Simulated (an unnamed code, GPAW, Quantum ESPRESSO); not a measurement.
# Monolayer T-TiS2: surface electronic structure, part 5 of 8

Aim: the bands that angle-resolved photoemission would see on monolayer T-TiS2, and the vacuum level.

unnamed code, Quantum ESPRESSO 7.5 and GPAW 26.7.0; DFT, LDA, plane-wave PAW, default files, scalar-relativistic (the session's first sound run).

So far, work function, upper face (eV): 5.96 in steps 3, 4 and 6.

### 7. Projected DOS and spectra

Level of this step: DFT, LDA, plane waves, ultrasoft GBRV pseudopotentials, scalar-relativistic (Quantum ESPRESSO).

projwfc.x splits the states by atom and shell, which the spectra need, since each shell has its own cross section.

projwfc.in

```
&projwfc
  prefix = 'pes'
  outdir = './tmp'
  filpdos = 'pes'
  ngauss = 0
  degauss = 0.01102
  DeltaE = 0.05
  Emin = -31.32
  Emax = 10.68
/
```

Started as:

```
$ OMP_NUM_THREADS=1 mpirun -n 4 projwfc.x -in projwfc.in > projwfc.out
```

The program printed:

```text
[banner, memory and clock lines left out]
Program PROJWFC v.7.5 starts

          URL

     ./tmp/pes.save/

     IMPORTANT: XC functional enforced from input :
     Exchange-correlation= PZ
                           (   1   1   0   0   0   0   0)
     Any further DFT definition will be discarded
     Please, verify this is what you really want

     Check: negative core charge=   -0.000001

     negative rho (up, down):  3.731E-03 0.000E+00

     Gaussian broadening (read from input): ngauss,degauss=   0    0.011020

     Calling projwave ....
     one sub-group per band group will be used

     linear algebra parallelized on   4 procs

  Problem Sizes
  natomwfc =           18
  nx       =            9
  nbnd     =           20
  nkstot   =           19
  npwx     =         1214
  nkb      =           54

     Atomic states used for projection
     (read from pseudopotential files):

     state #   1: atom   1 (S  ), wfc  1 (l=0 m= 1)
     state #   2: atom   1 (S  ), wfc  2 (l=1 m= 1)
     state #   3: atom   1 (S  ), wfc  2 (l=1 m= 2)
     state #   4: atom   1 (S  ), wfc  2 (l=1 m= 3)
     state #   5: atom   2 (Ti ), wfc  1 (l=0 m= 1)
     state #   6: atom   2 (Ti ), wfc  2 (l=1 m= 1)
     state #   7: atom   2 (Ti ), wfc  2 (l=1 m= 2)
     state #   8: atom   2 (Ti ), wfc  2 (l=1 m= 3)
     state #   9: atom   2 (Ti ), wfc  3 (l=0 m= 1)
     state #  10: atom   2 (Ti ), wfc  4 (l=2 m= 1)
     state #  11: atom   2 (Ti ), wfc  4 (l=2 m= 2)
     state #  12: atom   2 (Ti ), wfc  4 (l=2 m= 3)
     state #  13: atom   2 (Ti ), wfc  4 (l=2 m= 4)
     state #  14: atom   2 (Ti ), wfc  4 (l=2 m= 5)
     state #  15: atom   3 (S  ), wfc  1 (l=0 m= 1)
     state #  16: atom   3 (S  ), wfc  2 (l=1 m= 1)
     state #  17: atom   3 (S  ), wfc  2 (l=1 m= 2)
     state #  18: atom   3 (S  ), wfc  2 (l=1 m= 3)

 k =   0.0000000000  0.0000000000  0.0000000000
==== e(   1) =   -57.98187 eV ====
     psi = 0.972*[#   5]+0.010*[#   2]+0.010*[#  16]+0.004*[#   9]+0.003*[#   1]
          +0.003*[#  15]
    |psi|^2 = 1.000
==== e(   2) =   -34.57615 eV ====
     psi = 0.984*[#   6]+0.006*[#   1]+0.006*[#  15]+0.002*[#   2]+0.002*[#  16]

    |psi|^2 = 0.999
==== e(   3) =   -34.47993 eV ====
     psi = 0.498*[#   7]+0.498*[#   8]
    |psi|^2 = 0.999
==== e(   4) =   -34.47993 eV ====
     psi = 0.498*[#   7]+0.498*[#   8]
    |psi|^2 = 0.999
==== e(   5) =   -15.09959 eV ====
     psi = 0.355*[#   9]+0.311*[#   1]+0.311*[#  15]+0.012*[#   5]+0.005*[#   2]
          +0.005*[#  16]
    |psi|^2 = 1.000
==== e(   6) =   -13.79297 eV ====
     psi = 0.491*[#   1]+0.491*[#  15]+0.012*[#   6]+0.002*[#   2]+0.002*[#  16]

    |psi|^2 = 0.996
==== e(   7) =    -6.21164 eV ====
     psi = 0.342*[#   2]+0.342*[#  16]+0.169*[#  10]+0.041*[#   9]+0.039*[#   1]
          +0.039*[#  15]+0.013*[#   5]
    |psi|^2 = 0.985
==== e(   8) =    -3.90923 eV ====
     psi = 0.183*[#  13]+0.183*[#  14]+0.121*[#   3]+0.121*[#   4]+0.121*[#  17]
          +0.121*[#  18]+0.065*[#  11]+0.065*[#  12]
    |psi|^2 = 0.981
==== e(   9) =    -3.90923 eV ====
     psi = 0.183*[#  13]+0.183*[#  14]+0.121*[#   3]+0.121*[#   4]+0.121*[#  17]
          +0.121*[#  18]+0.065*[#  11]+0.065*[#  12]
    |psi|^2 = 0.981
==== e(  10) =    -2.89594 eV ====
     psi = 0.495*[#   2]+0.495*[#  16]+0.004*[#   6]+0.001*[#   1]+0.001*[#  15]

    |psi|^2 = 0.997
==== e(  11) =    -0.88301 eV ====
     psi = 0.247*[#   3]+0.247*[#   4]+0.247*[#  17]+0.247*[#  18]+0.001*[#   7]
          +0.001*[#   8]
    |psi|^2 = 0.992
==== e(  12) =    -0.88300 eV ====
     psi = 0.247*[#   3]+0.247*[#   4]+0.247*[#  17]+0.247*[#  18]+0.001*[#   7]
          +0.001*[#   8]
    |psi|^2 = 0.992
==== e(  13) =    -0.67254 eV ====
     psi = 0.317*[#  11]+0.317*[#  12]+0.156*[#  13]+0.156*[#  14]+0.002*[#   3]
          +0.002*[#   4]+0.002*[#  17]+0.002*[#  18]
    |psi|^2 = 0.952
==== e(  14) =    -0.67254 eV ====
     psi = 0.317*[#  11]+0.317*[#  12]+0.156*[#  13]+0.156*[#  14]+0.002*[#   3]
          +0.002*[#   4]+0.002*[#  17]+0.002*[#  18]
    |psi|^2 = 0.952
==== e(  15) =    -0.20162 eV ====
     psi = 0.754*[#  10]+0.087*[#   2]+0.087*[#  16]+0.004*[#   1]+0.004*[#  15]
          +0.002*[#   5]+0.002*[#   9]
    |psi|^2 = 0.941
==== e(  16) =     2.81713 eV ====
     psi = 0.141*[#  13]+0.141*[#  14]+0.127*[#   3]+0.127*[#   4]+0.127*[#  17]
          +0.127*[#  18]+0.093*[#  11]+0.093*[#  12]
    |psi|^2 = 0.974
[...]
psi = 0.141*[#  13]+0.141*[#  14]+0.127*[#   3]+0.127*[#   4]+0.127*[#  17]
          +0.127*[#  18]+0.093*[#  11]+0.093*[#  12]
[...]
psi = 0.049*[#   9]+0.013*[#   1]+0.013*[#  15]+0.011*[#  10]+0.004*[#   2]
          +0.004*[#  16]
[...]
+0.009*[#  16]
[...]
k =   0.0000000000  0.0962250449  0.0000000000
[...]
+0.002*[#  15]
[...]
psi = 0.497*[#   7]+0.497*[#   8]
[...]
psi = 0.498*[#   7]+0.498*[#   8]
[...]
+0.005*[#  16]+0.001*[#   3]+0.001*[#   4]+0.001*[#  17]+0.001*[#  18]

[...]
+0.001*[#   3]+0.001*[#   4]+0.001*[#  17]+0.001*[#  18]+0.001*[#   2]
          +0.001*[#  16]
[...]
+0.038*[#  15]+0.012*[#   5]
[...]
+0.106*[#  18]+0.075*[#   2]+0.075*[#  16]+0.052*[#  11]+0.052*[#  12]

[...]
+0.124*[#  18]+0.072*[#  11]+0.072*[#  12]
[...]
+0.026*[#  18]+0.023*[#  13]+0.023*[#  14]+0.004*[#   6]+0.002*[#  11]
          +0.002*[#  12]
[...]
+0.085*[#  12]+0.034*[#  10]+0.028*[#  13]+0.028*[#  14]+0.010*[#   1]
          +0.010*[#  15]+0.008*[#   9]+0.002*[#   2]+0.002*[#  16]+0.001*[#   5]

[...]
+0.120*[#  12]+0.053*[#  13]+0.053*[#  14]+0.001*[#   7]+0.001*[#   8]

[...]
+0.027*[#   3]+0.027*[#   4]+0.027*[#  17]+0.027*[#  18]+0.022*[#   2]
          +0.022*[#  16]+0.005*[#   1]+0.005*[#  15]+0.004*[#   9]+0.001*[#   5]

[...]
+0.091*[#   4]+0.091*[#  17]+0.091*[#  18]
[...]
+0.044*[#  17]+0.044*[#  18]+0.042*[#  11]+0.042*[#  12]+0.026*[#  13]
          +0.026*[#  14]
[...]
+0.109*[#  18]+0.103*[#  11]+0.103*[#  12]+0.007*[#   1]+0.007*[#  15]
          +0.002*[#   2]+0.002*[#  16]
[...]
+0.123*[#  18]+0.105*[#  11]+0.105*[#  12]
[...]
+0.003*[#  16]
[...]
psi = 0.002*[#  13]+0.002*[#  14]
[...]
k =   0.0000000000  0.3849001794  0.0000000000
[...]
+0.003*[#  17]+0.003*[#  18]+0.001*[#   1]+0.001*[#  15]
[...]
+0.002*[#   1]+0.002*[#  15]+0.001*[#   7]+0.001*[#   8]
[...]
+0.003*[#  18]+0.003*[#   9]+0.001*[#   7]+0.001*[#   8]
[...]
+0.007*[#  11]+0.007*[#  12]+0.006*[#   6]+0.003*[#   9]
[...]
+0.018*[#  12]+0.008*[#   9]+0.002*[#   1]+0.002*[#  15]
[...]
k =   0.0000000000  0.4811252243  0.0000000000
[...]
+0.004*[#  15]+0.002*[#   6]
[...]
+0.003*[#   8]+0.001*[#  10]
[...]
+0.005*[#   3]+0.005*[#   4]+0.005*[#  17]+0.005*[#  18]
[...]
+0.013*[#   2]+0.013*[#  16]
[...]
+0.015*[#   3]+0.015*[#   4]+0.015*[#  17]+0.015*[#  18]
[...]
+0.002*[#  17]+0.002*[#  18]+0.001*[#  13]+0.001*[#  14]
[...]
+0.003*[#  11]+0.003*[#  12]+0.002*[#  13]+0.002*[#  14]
[...]
k =   0.0000000000 -0.5773502691  0.0000000000
[...]
+0.005*[#  15]+0.002*[#   6]
[...]
+0.017*[#  13]+0.017*[#  14]+0.003*[#   2]+0.003*[#  16]
[...]
+0.005*[#   4]+0.005*[#  17]+0.005*[#  18]+0.004*[#   9]
[...]
psi = 0.467*[#  13]+0.467*[#  14]+0.028*[#  11]+0.028*[#  12]
[...]
+0.002*[#   2]+0.002*[#  16]
[...]
psi = 0.005*[#   2]+0.005*[#  16]
[...]
psi = 0.002*[#   2]+0.002*[#  16]
[...]
k =   0.0833333333  0.1443375673  0.0000000000
[...]
psi = 0.498*[#   7]+0.498*[#   8]
[...]
+0.001*[#   7]+0.001*[#   8]
[...]
+0.036*[#  15]+0.010*[#   5]
[...]
+0.001*[#   1]+0.001*[#  15]
[...]
psi = 0.005*[#  13]+0.005*[#  14]
[...]
k =   0.0833333333  0.2405626121  0.0000000000
[...]
psi = 0.009*[#  13]+0.009*[#  14]+0.001*[#  11]+0.001*[#  12]
[...]
k =   0.0833333333  0.3367876570  0.0000000000
[...]
k =   0.0833333333  0.4330127018  0.0000000000
[...]
k =   0.0833333333  0.5292377467  0.0000000000
[...]
k =   0.1666666667  0.2886751346  0.0000000000
[...]
psi = 0.010*[#   9]+0.005*[#  10]+0.002*[#  11]+0.002*[#  12]
[...]
k =   0.1666666667  0.3849001794  0.0000000000
[...]
k =   0.1666666667  0.4811252243  0.0000000000
[...]
k =   0.1666666667  0.5773502691  0.0000000000
[...]
+0.018*[#  18]+0.017*[#   1]+0.017*[#  15]+0.011*[#  10]
[...]
psi = 0.008*[#  10]+0.002*[#  11]+0.002*[#  12]+0.001*[#   9]
[...]
k =   0.2500000000  0.4330127018  0.0000000000
[...]
+0.023*[#  16]+0.008*[#   1]+0.008*[#  15]+0.005*[#   9]
[...]
psi = 0.012*[#  13]+0.012*[#  14]+0.004*[#  11]+0.004*[#  12]
[...]
+0.003*[#   5]+0.002*[#   1]+0.002*[#  15]
[...]
+0.004*[#   1]+0.004*[#  15]+0.003*[#   5]
[...]
k =   0.2500000000  0.5292377467  0.0000000000
[...]
+0.002*[#   8]
[...]
+0.004*[#   7]+0.004*[#   8]+0.002*[#   9]+0.002*[#   6]
[...]
+0.007*[#   6]+0.006*[#   1]+0.006*[#  15]
[...]
+0.001*[#   8]
[...]
+0.022*[#  18]+0.013*[#   9]
[...]
+0.032*[#   2]+0.032*[#  16]+0.027*[#   3]+0.027*[#   4]+0.027*[#  17]
          +0.027*[#  18]+0.003*[#   9]
[...]
+0.018*[#   2]+0.018*[#  16]+0.010*[#   3]+0.010*[#   4]+0.010*[#  17]
          +0.010*[#  18]+0.010*[#   9]
[...]
+0.044*[#   4]+0.044*[#  17]+0.044*[#  18]+0.039*[#   2]+0.039*[#  16]
          +0.011*[#   1]+0.011*[#  15]+0.005*[#  10]+0.003*[#   9]
[...]
+0.095*[#  16]+0.020*[#   3]+0.020*[#   4]+0.020*[#  17]+0.020*[#  18]
          +0.017*[#   1]+0.017*[#  15]+0.004*[#   9]+0.002*[#  10]
[...]
+0.014*[#  10]+0.011*[#  11]+0.011*[#  12]+0.005*[#   5]+0.004*[#   2]
          +0.004*[#  16]+0.002*[#   1]+0.002*[#  15]
[...]
+0.003*[#  10]+0.003*[#   3]+0.003*[#   4]+0.003*[#  13]+0.003*[#  14]
          +0.003*[#  17]+0.003*[#  18]
[...]
+0.001*[#   9]+0.001*[#  13]+0.001*[#  14]+0.001*[#  15]
[...]
k =   0.3333333333  0.5773502691  0.0000000000
[...]
+0.005*[#  18]
[...]
+0.003*[#   4]
[...]
+0.003*[#  18]
[...]
+0.010*[#  16]+0.003*[#   7]+0.003*[#   8]
[...]
+0.010*[#   2]+0.003*[#   7]+0.003*[#   8]
[...]
+0.016*[#  13]+0.016*[#  14]+0.004*[#   7]+0.004*[#   8]
[...]
+0.016*[#  13]+0.016*[#  14]+0.004*[#   7]+0.004*[#   8]
[...]
+0.061*[#  10]+0.008*[#   5]
[...]
+0.039*[#  12]+0.015*[#   3]+0.015*[#   4]+0.001*[#   7]+0.001*[#   8]

[...]
+0.039*[#  12]+0.015*[#  17]+0.015*[#  18]+0.001*[#   7]+0.001*[#   8]

[...]
==== e(  13) =     0.22202 eV ====
     psi = 0.893*[#  10]+0.030*[#   9]+0.009*[#   3]+0.009*[#   4]+0.009*[#  17]
          +0.009*[#  18]
    |psi|^2 = 0.957
==== e(  14) =     0.60748 eV ====
     psi = 0.291*[#  13]+0.291*[#  14]+0.108*[#  11]+0.108*[#  12]+0.069*[#   2]
          +0.053*[#  17]+0.053*[#  18]
    |psi|^2 = 0.972
==== e(  15) =     0.60749 eV ====
     psi = 0.291*[#  13]+0.291*[#  14]+0.108*[#  11]+0.108*[#  12]+0.069*[#  16]
          +0.053*[#   3]+0.053*[#   4]
    |psi|^2 = 0.972
==== e(  16) =     2.39203 eV ====
     psi = 0.219*[#  11]+0.219*[#  12]+0.147*[#  16]+0.094*[#  13]+0.094*[#  14]
          +0.052*[#   3]+0.052*[#   4]+0.029*[#  15]
    |psi|^2 = 0.909
==== e(  17) =     2.39203 eV ====
     psi = 0.219*[#  11]+0.219*[#  12]+0.147*[#   2]+0.094*[#  13]+0.094*[#  14]
          +0.052*[#  17]+0.052*[#  18]+0.029*[#   1]
    |psi|^2 = 0.909
==== e(  18) =     6.37588 eV ====
     psi = 0.263*[#   9]+0.026*[#   3]+0.026*[#   4]+0.026*[#  17]+0.026*[#  18]
          +0.025*[#  10]+0.006*[#   5]
    |psi|^2 = 0.397
==== e(  19) =     7.18348 eV ====
     psi = 0.029*[#  11]+0.029*[#  12]+0.018*[#   2]+0.003*[#   1]+0.002*[#  13]
          +0.002*[#  14]
    |psi|^2 = 0.082
==== e(  20) =     7.18359 eV ====
     psi = 0.029*[#  11]+0.029*[#  12]+0.018*[#  16]+0.003*[#  15]+0.002*[#  13]
          +0.002*[#  14]
    |psi|^2 = 0.082

Lowdin Charges:

     Atom #   1: total charge =   6.4286, s =  1.8512,
     Atom #   1: total charge =   6.4286, p =  4.5773, pz=  1.5811, px=  1.4981, py=  1.4981,
     Atom #   1: total charge =   6.4286, d =  0.0000, dz2=  0.0000, dxz=  0.0000, dyz=  0.0000, dx2-y2=  0.0000, dxy=  0.0000,
     Atom #   2: total charge =  10.9358, s =  2.5090,
     Atom #   2: total charge =  10.9358, p =  5.9933, pz=  1.9991, px=  1.9971, py=  1.9971,
     Atom #   2: total charge =  10.9358, d =  2.4335, dz2=  0.3093, dxz=  0.6044, dyz=  0.6044, dx2-y2=  0.4577, dxy=  0.4577,
     Atom #   3: total charge =   6.4286, s =  1.8512,
     Atom #   3: total charge =   6.4286, p =  4.5773, pz=  1.5811, px=  1.4981, py=  1.4981,
     Atom #   3: total charge =   6.4286, d =  0.0000, dz2=  0.0000, dxz=  0.0000, dyz=  0.0000, dx2-y2=  0.0000, dxy=  0.0000,
     Spilling Parameter:   0.0086
```

This step gave:

```yaml
share_of_occupied_states_in_no_projected_shell: 0.0124 of the occupied states in the window
dos_at_the_fermi_level: 0.6476 states/eV/cell
```

This run's widths, added to any smearing of the DOS itself: Gaussian 0.35 eV, Lorentzian 0.1 eV plus 0.08 an eV of depth. Table of intensity by binding energy, zero at the Fermi level; values in % of the maximum within 13 eV:

```tsv
binding energy (eV)	21.2 eV	100 eV	1486.7 eV	9251.7 eV
-1	1.32	1.28	0.801	0.364
0	9.02	10.0	3.39	0.893
1	53.0	42.9	23.9	4.56
2	64.0	56.5	29.4	7.38
3	83.7	81.4	35.2	8.79
4	61.0	54.6	30.3	9.80
5	30.7	27.5	16.4	6.35
6	5.47	5.21	3.73	1.96
7	1.72	2.04	2.28	1.72
8	0.916	1.60	2.68	2.38
9	0.582	1.86	4.16	3.98
10	0.406	3.25	8.56	8.44
11	-	10.2	28.8	28.7
12	-	34.5	99.3	99.2
13	-	15.8	47.1	47.5
14	-	5.40	16.2	16.4
15	-	2.02	5.80	5.83
```

Maxima picked by a test of local sharpness, so broad peaks and shoulders can be missing; peaks within 0.45 eV of a curve's cut are left out. Valence peaks, by row:

```tsv
photon energy (eV)	binding energy (eV)	height (% of the maximum within 13 eV)	main shell	its share (%)
21.2	4.255	68.66	S 3p	80.7
21.2	2.655	100	S 3p	67.01
21.2	1.605	65.6	S 3p	83.67
100	12.05	34.77	S 3s	85.34
100	4.255	60.38	S 3p	61.81
100	2.655	100	Ti 3d	53.36
100	1.605	55.34	S 3p	66.81
1487	12.05	100	S 3s	98.11
1487	4.255	33.87	S 3p	76.18
1487	2.655	40.17	S 3p	77.66
1487	1.655	30.55	S 3p	83.5
9252	12.05	100	S 3s	98.43
9252	4.205	10.5	S 3s	48.89
9252	2.655	9.508	S 3s	45.69
```

Spectra as before, but with a recipe of its own (widths, and in some runs the light), which changes peak heights and what is resolved: Gaussian 0.35 eV, Lorentzian 0.1 eV plus 0.08 times the binding energy, linear light, analyser at 30°, emission 30° from the normal, Fermi edge at 300 K; some photon energies differ too.

(Part 5 of 8 ends here.)

[Logs are printed without paths, hosts, clocks, repeated set-up lines and the standing remarks that a program may print on its own settings, such as how far it seeks lower states.]

[Hosts, paths, dates, database ids (printed as entryN), source tags and the programs' standing remarks are cut or masked in the printed files.]

[Maps of the electrostatic potential energy from the unnamed code leave out the sawtooth potential of an applied field or a dipole correction, so their vacuum need not be flat; work functions include it.]
